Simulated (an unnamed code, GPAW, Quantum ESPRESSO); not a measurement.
# Simulated XPS, UPS and emission spectra of BaS, part 5 of 7

What would valence photoemission of BaS look like, and what sets its shape?

From the literature, measured:
- Band energy, S L2,3 X-ray emission energy of the feature assigned to Ba 5p-derived bands, absolute emission energy (not referenced to the valence band maximum): 147.1 eV (soft X-ray emission spectroscopy; commercial 99.7% powder pressed on carbon tape, handled without air exposure; Additional feature in core-level emission, assigned to Ba 5p by aligning calculated and experimental energy scales; absolute energy includes S 2p core level, spin-orbit component not stated). “Satellite-Dominated Sulfur L2,3 X-ray Emission of Alkaline Earth Metal Sulfides”, 2023, pmc:9909793.

unnamed code, Quantum ESPRESSO 7.5 and GPAW 26.7.0; DFT, PBEsol, plane-wave PAW, default files, scalar-relativistic (the session's first sound run).

So far, gap on the path (eV): step 2 (self-consistent run, DOS and bands, PBEsol) 2.08; step 3 (with spin–orbit coupling, PBEsol spin-orbit) 2.04; step 4 (with LDA) 2.01.

**7. Projected DOS and spectra**

Level of this step: DFT, PBEsol, plane waves, ultrasoft GBRV pseudopotentials, scalar-relativistic (Quantum ESPRESSO).

projwfc.x splits the states by atom and shell, which the spectra need, since each shell has its own cross section.

Contents of projwfc.in:

```
&projwfc
  prefix = 'pes'
  outdir = './tmp'
  filpdos = 'pes'
  ngauss = 0
  degauss = 0.00735
  DeltaE = 0.05
  Emin = -22.99
  Emax = 19.01
/
```

Command:

```console
> OMP_NUM_THREADS=1 mpirun -n 4 projwfc.x -nk 4 -in projwfc.in > projwfc.out
```

Output:

```text
[banner, memory and clock lines left out]
Program PROJWFC v.7.5 starts

          URL

     ./tmp/pes.save/

     IMPORTANT: XC functional enforced from input :
     Exchange-correlation= PBESOL
                           (   1   4  10   8   0   0   0)
     Any further DFT definition will be discarded
     Please, verify this is what you really want

     G-vector sticks info

     Check: negative core charge=   -0.000001

     negative rho (up, down):  8.962E-02 0.000E+00

     Gaussian broadening (read from input): ngauss,degauss=   0    0.007350

     Calling projwave ....

  Problem Sizes
  natomwfc =           17
  nbnd     =           16
  nkstot   =           72
  npwx     =         1899
  nkb      =           43

     Atomic states used for projection
     (read from pseudopotential files):

     state #   1: atom   1 (Ba ), wfc  1 (l=0 m= 1)
     state #   2: atom   1 (Ba ), wfc  2 (l=1 m= 1)
     state #   3: atom   1 (Ba ), wfc  2 (l=1 m= 2)
     state #   4: atom   1 (Ba ), wfc  2 (l=1 m= 3)
     state #   5: atom   1 (Ba ), wfc  3 (l=2 m= 1)
     state #   6: atom   1 (Ba ), wfc  3 (l=2 m= 2)
     state #   7: atom   1 (Ba ), wfc  3 (l=2 m= 3)
     state #   8: atom   1 (Ba ), wfc  3 (l=2 m= 4)
     state #   9: atom   1 (Ba ), wfc  3 (l=2 m= 5)
     state #  10: atom   1 (Ba ), wfc  4 (l=0 m= 1)
     state #  11: atom   1 (Ba ), wfc  5 (l=1 m= 1)
     state #  12: atom   1 (Ba ), wfc  5 (l=1 m= 2)
     state #  13: atom   1 (Ba ), wfc  5 (l=1 m= 3)
     state #  14: atom   2 (S  ), wfc  1 (l=0 m= 1)
     state #  15: atom   2 (S  ), wfc  2 (l=1 m= 1)
     state #  16: atom   2 (S  ), wfc  2 (l=1 m= 2)
     state #  17: atom   2 (S  ), wfc  2 (l=1 m= 3)

 k =   0.0000000000  0.0000000000  0.0000000000
==== e(   1) =   -20.17326 eV ====
     psi = 0.940*[#   1]+0.059*[#  10]
    |psi|^2 = 1.000
==== e(   2) =    -5.21567 eV ====
     psi = 0.311*[#   2]+0.311*[#   3]+0.311*[#   4]+0.017*[#  11]+0.017*[#  12]
          +0.017*[#  13]+0.005*[#  15]+0.005*[#  16]+0.005*[#  17]
    |psi|^2 = 1.000
==== e(   3) =    -5.21567 eV ====
     psi = 0.311*[#   2]+0.311*[#   3]+0.311*[#   4]+0.017*[#  11]+0.017*[#  12]
          +0.017*[#  13]+0.005*[#  15]+0.005*[#  16]+0.005*[#  17]
    |psi|^2 = 1.000
==== e(   4) =    -5.21567 eV ====
     psi = 0.311*[#   2]+0.311*[#   3]+0.311*[#   4]+0.017*[#  11]+0.017*[#  12]
          +0.017*[#  13]+0.005*[#  15]+0.005*[#  16]+0.005*[#  17]
    |psi|^2 = 1.000
==== e(   5) =    -4.53892 eV ====
     psi = 0.712*[#  14]+0.266*[#  10]+0.023*[#   1]
    |psi|^2 = 1.000
==== e(   6) =     5.76341 eV ====
     psi = 0.323*[#  15]+0.323*[#  16]+0.323*[#  17]+0.005*[#   2]+0.005*[#   3]
          +0.005*[#   4]
    |psi|^2 = 0.986
==== e(   7) =     5.76341 eV ====
     psi = 0.323*[#  15]+0.323*[#  16]+0.323*[#  17]+0.005*[#   2]+0.005*[#   3]
          +0.005*[#   4]
    |psi|^2 = 0.986
==== e(   8) =     5.76341 eV ====
     psi = 0.323*[#  15]+0.323*[#  16]+0.323*[#  17]+0.005*[#   2]+0.005*[#   3]
          +0.005*[#   4]
    |psi|^2 = 0.986
==== e(   9) =     9.23798 eV ====
     psi = 0.673*[#  10]+0.285*[#  14]+0.037*[#   1]
    |psi|^2 = 0.994
==== e(  10) =     9.62803 eV ====
     psi = 0.321*[#   6]+0.321*[#   7]+0.321*[#   9]
    |psi|^2 = 0.962
==== e(  11) =     9.62803 eV ====
     psi = 0.321*[#   6]+0.321*[#   7]+0.321*[#   9]
    |psi|^2 = 0.962
==== e(  12) =     9.62803 eV ====
     psi = 0.321*[#   6]+0.321*[#   7]+0.321*[#   9]
    |psi|^2 = 0.962
==== e(  13) =    10.57733 eV ====
     psi = 0.477*[#   5]+0.477*[#   8]
    |psi|^2 = 0.954
==== e(  14) =    10.57733 eV ====
     psi = 0.477*[#   5]+0.477*[#   8]
    |psi|^2 = 0.954
==== e(  15) =    13.08974 eV ====

    |psi|^2 = 0.000
==== e(  16) =    15.93814 eV ====

    |psi|^2 = 0.000

 k =   0.0589255651  0.0589255651 -0.0589255651
[...]
psi = 0.913*[#   1]+0.038*[#  10]+0.016*[#  11]+0.016*[#  12]+0.016*[#  13]

[...]
psi = 0.262*[#   2]+0.262*[#   3]+0.262*[#   4]+0.110*[#  14]+0.075*[#  10]
          +0.005*[#  11]+0.005*[#  12]+0.005*[#  13]+0.004*[#  15]+0.004*[#  16]
          +0.004*[#  17]+0.002*[#   1]
[...]
psi = 0.311*[#   2]+0.311*[#   3]+0.311*[#   4]+0.018*[#  11]+0.018*[#  12]
          +0.018*[#  13]+0.005*[#  15]+0.005*[#  16]+0.005*[#  17]
[...]
psi = 0.311*[#   2]+0.311*[#   3]+0.311*[#   4]+0.018*[#  11]+0.018*[#  12]
          +0.018*[#  13]+0.005*[#  15]+0.005*[#  16]+0.005*[#  17]
[...]
psi = 0.606*[#  14]+0.174*[#  10]+0.052*[#   2]+0.052*[#   3]+0.052*[#   4]
          +0.020*[#   1]+0.014*[#  11]+0.014*[#  12]+0.014*[#  13]
[...]
psi = 0.302*[#  15]+0.302*[#  16]+0.302*[#  17]+0.029*[#  10]+0.013*[#  14]
          +0.007*[#   6]+0.007*[#   7]+0.007*[#   9]+0.005*[#   1]+0.004*[#   2]
          +0.004*[#   3]+0.004*[#   4]
[...]
psi = 0.313*[#  15]+0.313*[#  16]+0.313*[#  17]+0.015*[#   5]+0.015*[#   8]
          +0.005*[#   2]+0.005*[#   3]+0.005*[#   4]+0.002*[#   6]+0.002*[#   7]
          +0.002*[#   9]
[...]
psi = 0.313*[#  15]+0.313*[#  16]+0.313*[#  17]+0.015*[#   5]+0.015*[#   8]
          +0.005*[#   2]+0.005*[#   3]+0.005*[#   4]+0.002*[#   6]+0.002*[#   7]
          +0.002*[#   9]
[...]
psi = 0.515*[#  10]+0.233*[#  14]+0.047*[#   6]+0.047*[#   7]+0.047*[#   9]
          +0.031*[#   1]+0.015*[#  11]+0.015*[#  12]+0.015*[#  13]+0.007*[#  15]
          +0.007*[#  16]+0.007*[#  17]
[...]
psi = 0.265*[#   6]+0.265*[#   7]+0.265*[#   9]+0.082*[#  10]+0.035*[#  14]
          +0.014*[#  15]+0.014*[#  16]+0.014*[#  17]+0.005*[#   1]
[...]
+0.001*[#  17]
[...]
+0.001*[#  17]
[...]
+0.001*[#  13]
[...]
k =   0.1178511302  0.1178511302 -0.1178511302
[...]
+0.004*[#   1]+0.003*[#  15]+0.003*[#  16]+0.003*[#  17]
[...]
+0.018*[#  13]+0.004*[#  15]+0.004*[#  16]+0.004*[#  17]
[...]
+0.018*[#  13]+0.004*[#  15]+0.004*[#  16]+0.004*[#  17]
[...]
+0.025*[#  11]+0.025*[#  12]+0.025*[#  13]+0.017*[#   1]
[...]
+0.023*[#   6]+0.023*[#   7]+0.023*[#   9]+0.012*[#   1]+0.002*[#   2]
          +0.002*[#   3]+0.002*[#   4]+0.001*[#  11]+0.001*[#  12]+0.001*[#  13]

[...]
+0.005*[#   6]+0.005*[#   7]+0.005*[#   9]+0.003*[#   2]+0.003*[#   3]
          +0.003*[#   4]
[...]
+0.006*[#  12]+0.006*[#  13]+0.005*[#   1]
[...]
+0.008*[#  13]
[...]
k =   0.2357022604  0.2357022604 -0.2357022604
[...]
+0.002*[#  10]
[...]
+0.020*[#  13]+0.001*[#  15]+0.001*[#  16]+0.001*[#  17]
[...]
+0.020*[#  13]+0.001*[#  15]+0.001*[#  16]+0.001*[#  17]
[...]
+0.002*[#  12]+0.002*[#  13]
[...]
+0.011*[#   6]+0.011*[#   7]+0.011*[#   9]
[...]
+0.011*[#   6]+0.011*[#   7]+0.011*[#   9]
[...]
+0.008*[#  17]+0.002*[#   5]+0.002*[#   8]
[...]
+0.008*[#  17]+0.002*[#   5]+0.002*[#   8]
[...]
+0.009*[#  11]+0.009*[#  12]+0.009*[#  13]
[...]
+0.009*[#  11]+0.009*[#  12]+0.009*[#  13]
[...]
+0.002*[#  11]+0.002*[#  12]+0.002*[#  13]
[...]
+0.002*[#  11]+0.002*[#  12]+0.002*[#  13]
[...]
k =   0.2946278255  0.2946278255 -0.2946278255
[...]
+0.004*[#  17]
[...]
k =  -0.3535533906 -0.3535533906  0.3535533906
[...]
+0.071*[#  12]+0.071*[#  13]
[...]
+0.023*[#  12]+0.023*[#  13]
[...]
+0.014*[#   3]+0.014*[#   4]
[...]
+0.099*[#  17]+0.012*[#   1]
[...]
k =   0.1178511302  0.0000000000 -0.0000000000
[...]
+0.003*[#  17]+0.002*[#   1]
[...]
psi = 0.319*[#   6]+0.319*[#   7]+0.319*[#   9]
[...]
psi = 0.476*[#   5]+0.476*[#   8]
[...]
+0.023*[#  10]+0.004*[#  14]
[...]
psi = 0.002*[#   6]+0.002*[#   7]+0.002*[#   9]
[...]
k =   0.1767766953  0.0589255651 -0.0589255651
[...]
+0.002*[#   3]+0.002*[#   4]
[...]
+0.004*[#   9]+0.002*[#  10]
[...]
k =   0.2357022604  0.1178511302 -0.1178511302
[...]
+0.002*[#   3]+0.002*[#   4]
[...]
k =   0.2946278255  0.1767766953 -0.1767766953
[...]
+0.001*[#   7]+0.001*[#   9]
[...]
+0.001*[#   3]+0.001*[#   4]
[...]
k =   0.3535533906  0.2357022604 -0.2357022604
[...]
k =  -0.2946278255 -0.4124789557  0.4124789557
[...]
k =  -0.2357022604 -0.3535533906  0.3535533906
[...]
k =  -0.1767766953 -0.2946278255  0.2946278255
[...]
k =  -0.1178511302 -0.2357022604  0.2357022604
[...]
psi = 0.313*[#   6]+0.313*[#   7]+0.313*[#   9]
[...]
psi = 0.318*[#   6]+0.318*[#   7]+0.318*[#   9]
[...]
psi = 0.321*[#   6]+0.321*[#   7]+0.321*[#   9]
[...]
psi = 0.475*[#   5]+0.475*[#   8]
[...]
psi = 0.003*[#   6]+0.003*[#   7]+0.003*[#   9]
[...]
psi = 0.830*[#   1]+0.055*[#  11]+0.055*[#  12]+0.055*[#  13]
[...]
k =  -0.1767766953 -0.4124789557  0.4124789557
[...]
k =  -0.1178511302 -0.3535533906  0.3535533906
[...]
k =  -0.0589255651 -0.2946278255  0.2946278255
[...]
psi = 0.303*[#   6]+0.303*[#   7]+0.303*[#   9]
[...]
k =   0.0000000000 -0.2357022604  0.2357022604
[...]
psi = 0.219*[#   2]+0.219*[#   3]+0.219*[#   4]+0.201*[#  14]+0.083*[#  10
[... cut ...]
9
[...]
k =  -0.2357022604 -0.4714045208  0.5892556510
[...]
+0.004*[#  12]+0.004*[#  13]+0.003*[#  10]
[...]
+0.009*[#   7]+0.009*[#   9]+0.001*[#  14]
[...]
+0.011*[#  11]+0.011*[#  12]+0.011*[#  13]+0.003*[#  14]
[...]
k =  -0.1767766953 -0.4124789557  0.5303300859
[...]
+0.003*[#   4]+0.002*[#   1]
[...]
+0.003*[#   4]+0.001*[#  10]
[...]
+0.004*[#  11]+0.004*[#  12]+0.004*[#  13]
[...]
+0.019*[#  15]+0.019*[#  16]+0.019*[#  17]+0.001*[#  14]
[...]
+0.018*[#   9]+0.017*[#  10]+0.003*[#  14]
[...]
+0.015*[#  15]+0.015*[#  16]+0.015*[#  17]+0.005*[#   1]
[...]
+0.011*[#  12]+0.011*[#  13]+0.002*[#  14]+0.001*[#   1]
[...]
k =  -0.1178511302 -0.3535533906  0.4714045208
[...]
+0.001*[#  11]+0.001*[#  12]+0.001*[#  13]
[...]
+0.002*[#  17]+0.002*[#  14]
[...]
+0.001*[#  16]+0.001*[#  17]
[...]
+0.004*[#   4]+0.004*[#  11]+0.004*[#  12]+0.004*[#  13]
[...]
+0.001*[#  14]
[...]
+0.003*[#   4]
[...]
+0.002*[#   4]
[...]
+0.008*[#   5]+0.008*[#   8]+0.001*[#  10]
[...]
+0.003*[#   3]+0.003*[#   4]
[...]
+0.001*[#   3]+0.001*[#   4]
[...]
+0.023*[#   7]+0.023*[#   9]+0.001*[#  14]
[...]
+0.019*[#   9]
[...]
+0.020*[#   7]+0.020*[#   9]+0.004*[#  14]+0.002*[#   1]
[...]
k =  -0.0589255651 -0.2946278255  0.4124789557
[...]
+0.002*[#  17]
[...]
+0.003*[#   1]
    |psi|^2 = 1.000
==== e(   3) =    -5.42459 eV ====
     psi = 0.314*[#   2]+0.314*[#   3]+0.314*[#   4]+0.010*[#  15]+0.010*[#  16]
[...]
+0.002*[#  12]+0.002*[#  13]+0.001*[#  10]
    |psi|^2 = 1.000
==== e(   4) =    -5.27708 eV ====
     psi = 0.313*[#   2]+0.313*[#   3]+0.313*[#   4]+0.016*[#  11]+0.016*[#  12]
          +0.016*[#  13]+0.002*[#   5]+0.002*[#   8]+0.001*[#  15]+0.001*[#  16]
          +0.001*[#  17]+0.001*[#  14]
    |psi|^2 = 0.999
==== e(   5) =    -3.56956 eV ====
     psi = 0.560*[#  14]+0.105*[#   2]+0.105*[#   3]+0.105*[#   4]+0.024*[#  11]
          +0.024*[#  12]+0.024*[#  13]+0.022*[#   5]+0.022*[#   8]+0.004*[#  10]
          +0.003*[#   1]
    |psi|^2 = 0.999
==== e(   6) =     4.25472 eV ====
     psi = 0.214*[#  15]+0.214*[#  16]+0.214*[#  17]+0.098*[#  10]+0.038*[#   6]
          +0.038*[#   7]+0.038*[#   9]+0.032*[#   5]+0.032*[#   8]+0.017*[#   1]
          +0.017*[#  11]+0.017*[#  12]+0.017*[#  13]+0.004*[#   2]+0.004*[#   3]
          +0.004*[#   4]+0.003*[#  14]
    |psi|^2 = 0.999
==== e(   7) =     4.83465 eV ====
     psi = 0.251*[#  15]+0.251*[#  16]+0.251*[#  17]+0.116*[#   5]+0.116*[#   8]
          +0.002*[#   2]+0.002*[#   3]+0.002*[#   4]+0.002*[#  11]+0.002*[#  12]
          +0.002*[#  13]+0.001*[#   6]+0.001*[#   7]+0.001*[#   9]
    |psi|^2 = 0.998
==== e(   8) =     5.29303 eV ====
     psi = 0.251*[#  15]+0.251*[#  16]+0.251*[#  17]+0.044*[#   6]+0.044*[#   7]
          +0.044*[#   9]+0.016*[#  11]+0.016*[#  12]+0.016*[#  13]+0.013*[#   2]
          +0.013*[#   3]+0.013*[#   4]+0.011*[#   5]+0.011*[#   8]
    |psi|^2 = 0.996
==== e(   9) =     9.78967 eV ====
     psi = 0.248*[#   6]+0.248*[#   7]+0.248*[#   9]+0.044*[#  15]+0.044*[#  16]
          +0.044*[#  17]+0.014*[#  11]+0.014*[#  12]+0.014*[#  13]+0.005*[#  14]
          +0.003*[#  10]+0.002*[#   5]+0.002*[#   8]+0.001*[#   2]+0.001*[#   3]
          +0.001*[#   4]
    |psi|^2 = 0.932
==== e(  10) =    11.14211 eV ====
     psi = 0.116*[#  14]+0.111*[#   5]+0.111*[#   8]+0.089*[#   6]+0.089*[#   7]
          +0.089*[#   9]+0.078
```

This step gave:

* gap from the DOS mesh: 2.062 eV
* share of occupied states in no projected shell: 0.0018 of the occupied states in the window

The DOS has structure finer than the step of the table below, so its rows give means over 1 eV, whole bins alone (the curve runs from -26.2 to 8.19 eV). Peaks (eV: height): total -25.9: 10.1, -11.8: 4.00, -11.1: 12.8, -0.5: 6.22; Ba 5p -11.1: 12.1; S 3p -0.5: 4.7; S 3s -11.8: 0.711, -9.4: 1.81; Ba 5d 4.9: 1.78, 5.6: 1.87, 6.2: 2.81, 7.0: 1.81.

Table of DOS by E, zero at the valence-band maximum; means over each step; 7 of 8 lines; values in states/eV/cell:

```
E (eV)  total  Ba 5p     S 3p     S 3s   Ba 5d   Ba 6p    Ba 6s
   -13      0      0        0        0       0       0        0
   -12   1.85   1.25   0.0161    0.315  0.0648   0.150   0.0507
   -11   4.15   3.85   0.0778   0.0332  0.0511   0.122   0.0129
   -10  0.968  0.238  0.00393    0.557  0.0879  0.0557   0.0259
    -9   1.03  0.180  0.00294    0.581  0.0444   0.213   0.0101
    -8      0      0        0        0       0       0        0
    -7      0      0        0        0       0       0        0
    -6      0      0        0        0       0       0        0
    -5      0      0        0        0       0       0        0
    -4      0      0        0        0       0       0        0
    -3      0      0        0        0       0       0        0
    -2  0.469      0    0.292  0.00198  0.0929  0.0187   0.0623
    -1   3.92      0     2.85   0.0110   0.666   0.254    0.129
     0   1.61      0     1.33  0.00165   0.158   0.108  0.00370
     1      0      0        0        0       0       0        0
     2  0.106      0  0.00359   1.8e-5   0.100  4.0e-4   1.9e-5
     3  0.651      0   0.0498  0.00189   0.559  0.0110  0.00195
     4   1.36      0    0.120   0.0389   0.979  0.0737   0.0549
     5   2.02      0    0.169    0.117    1.28   0.168    0.124
     6   3.10      0    0.248    0.155    2.13   0.190    0.129
     7   2.56      0    0.152   0.0851    1.70   0.179    0.154
```

This run's widths, added to any smearing of the DOS itself: Gaussian 0.1 eV, Lorentzian 0.1 eV plus 0.03 an eV of depth. Intensity against binding energy, zero at the valence-band maximum; values in % of the maximum within 13 eV:

```
binding energy (eV)  21.2 eV  150 eV  1253.6 eV  1486.7 eV  5414.7 eV
                 -1    0.788   0.838      0.271      0.238      0.117
                  0     14.8    17.0       3.82       3.15      0.818
                  1     73.5    66.1       18.0       15.2       4.33
                  2     5.02    4.40       1.39       1.20      0.479
                  3    0.573   0.645      0.309      0.285      0.194
                  4    0.246   0.379      0.278      0.266      0.220
                  5    0.138   0.337      0.332      0.322      0.286
                  6   0.0883   0.397      0.459      0.449      0.407
                  7   0.0615   0.600      0.738      0.722      0.654
                  8   0.0453    1.31       1.55       1.51       1.33
                  9        -    11.2       10.2       9.82       7.72
                 10        -    14.2       15.7       15.3       12.9
                 11        -    42.7       87.1       87.2       87.2
                 12        -    20.5       33.9       33.6       32.2
                 13        -    2.05       3.48       3.46       3.35
                 14        -   0.776       1.30       1.29       1.26
                 15        -   0.435      0.713      0.708      0.700
                 16        -   0.294      0.471      0.468      0.472
                 17        -   0.226      0.353      0.351      0.365
                 18        -   0.194      0.295      0.294      0.317
                 19        -   0.184      0.274      0.273      0.309
                 20        -   0.194      0.283      0.283      0.336
                 21        -   0.230      0.331      0.332      0.411
                 22        -   0.314      0.447      0.449      0.577
                 23        -   0.513      0.723      0.727      0.962
                 24        -    1.10       1.55       1.56       2.10
                 25        -    4.15       5.82       5.86       7.96
                 26        -    18.9       26.5       26.7       36.3
```

Maxima picked by a test of local sharpness, so broad peaks and shoulders can be missing; peaks within 0.45 eV of a curve's cut are left out. Valence peaks, by row:

```
photon energy (eV)  binding energy (eV)  height (% of the maximum within 13 eV)  main shell  its share (%)
              21.2               0.5864                                     100        S 3p          71.31
               150                11.14                                    49.3       Ba 5p          89.84
               150                9.486                                    31.8        S 3s          80.46
               150               0.5364                                     100        S 3p          97.99
              1254                11.14                                     100       Ba 5p          97.12
              1254                9.486                                   31.02        S 3s          56.71
              1254               0.5864                                   24.79        S 3p          74.28
              1487                11.14                                     100       Ba 5p          97.36
              1487                9.486                                   29.84        S 3s          55.23
              1487               0.5864                                   20.68        S 3p          71.85
              5415                11.14                                     100       Ba 5p          98.45
              5415                9.486                                   23.97       Ba 5p          51.49
              5415               0.5864                                   5.553        S 3p          54.08
```

Spectra as before, but with a recipe of its own (widths, and in some runs the light), which changes peak heights and what is resolved: Gaussian 0.1 eV, Lorentzian 0.1 eV plus 0.03 times the binding energy, unpolarised light, analyser at 60°, Fermi edge at 20 K; some photon energies differ too.

(Part 5 of 7 ends here.)

[Logs are printed without paths, hosts, clocks, repeated set-up lines and the standing remarks that a program may print on its own settings, such as how far it seeks lower states.]

[Hosts, paths, dates, database ids (printed as entryN), source tags and the programs' standing remarks are cut or masked in the printed files.]

[Maps of the electrostatic potential energy from the unnamed code leave out the sawtooth potential of an applied field or a dipole correction, so their vacuum need not be flat; work functions include it.]

[Peak lists hold at most the 14 tallest peaks of each spectrum; further lines can be left out.]
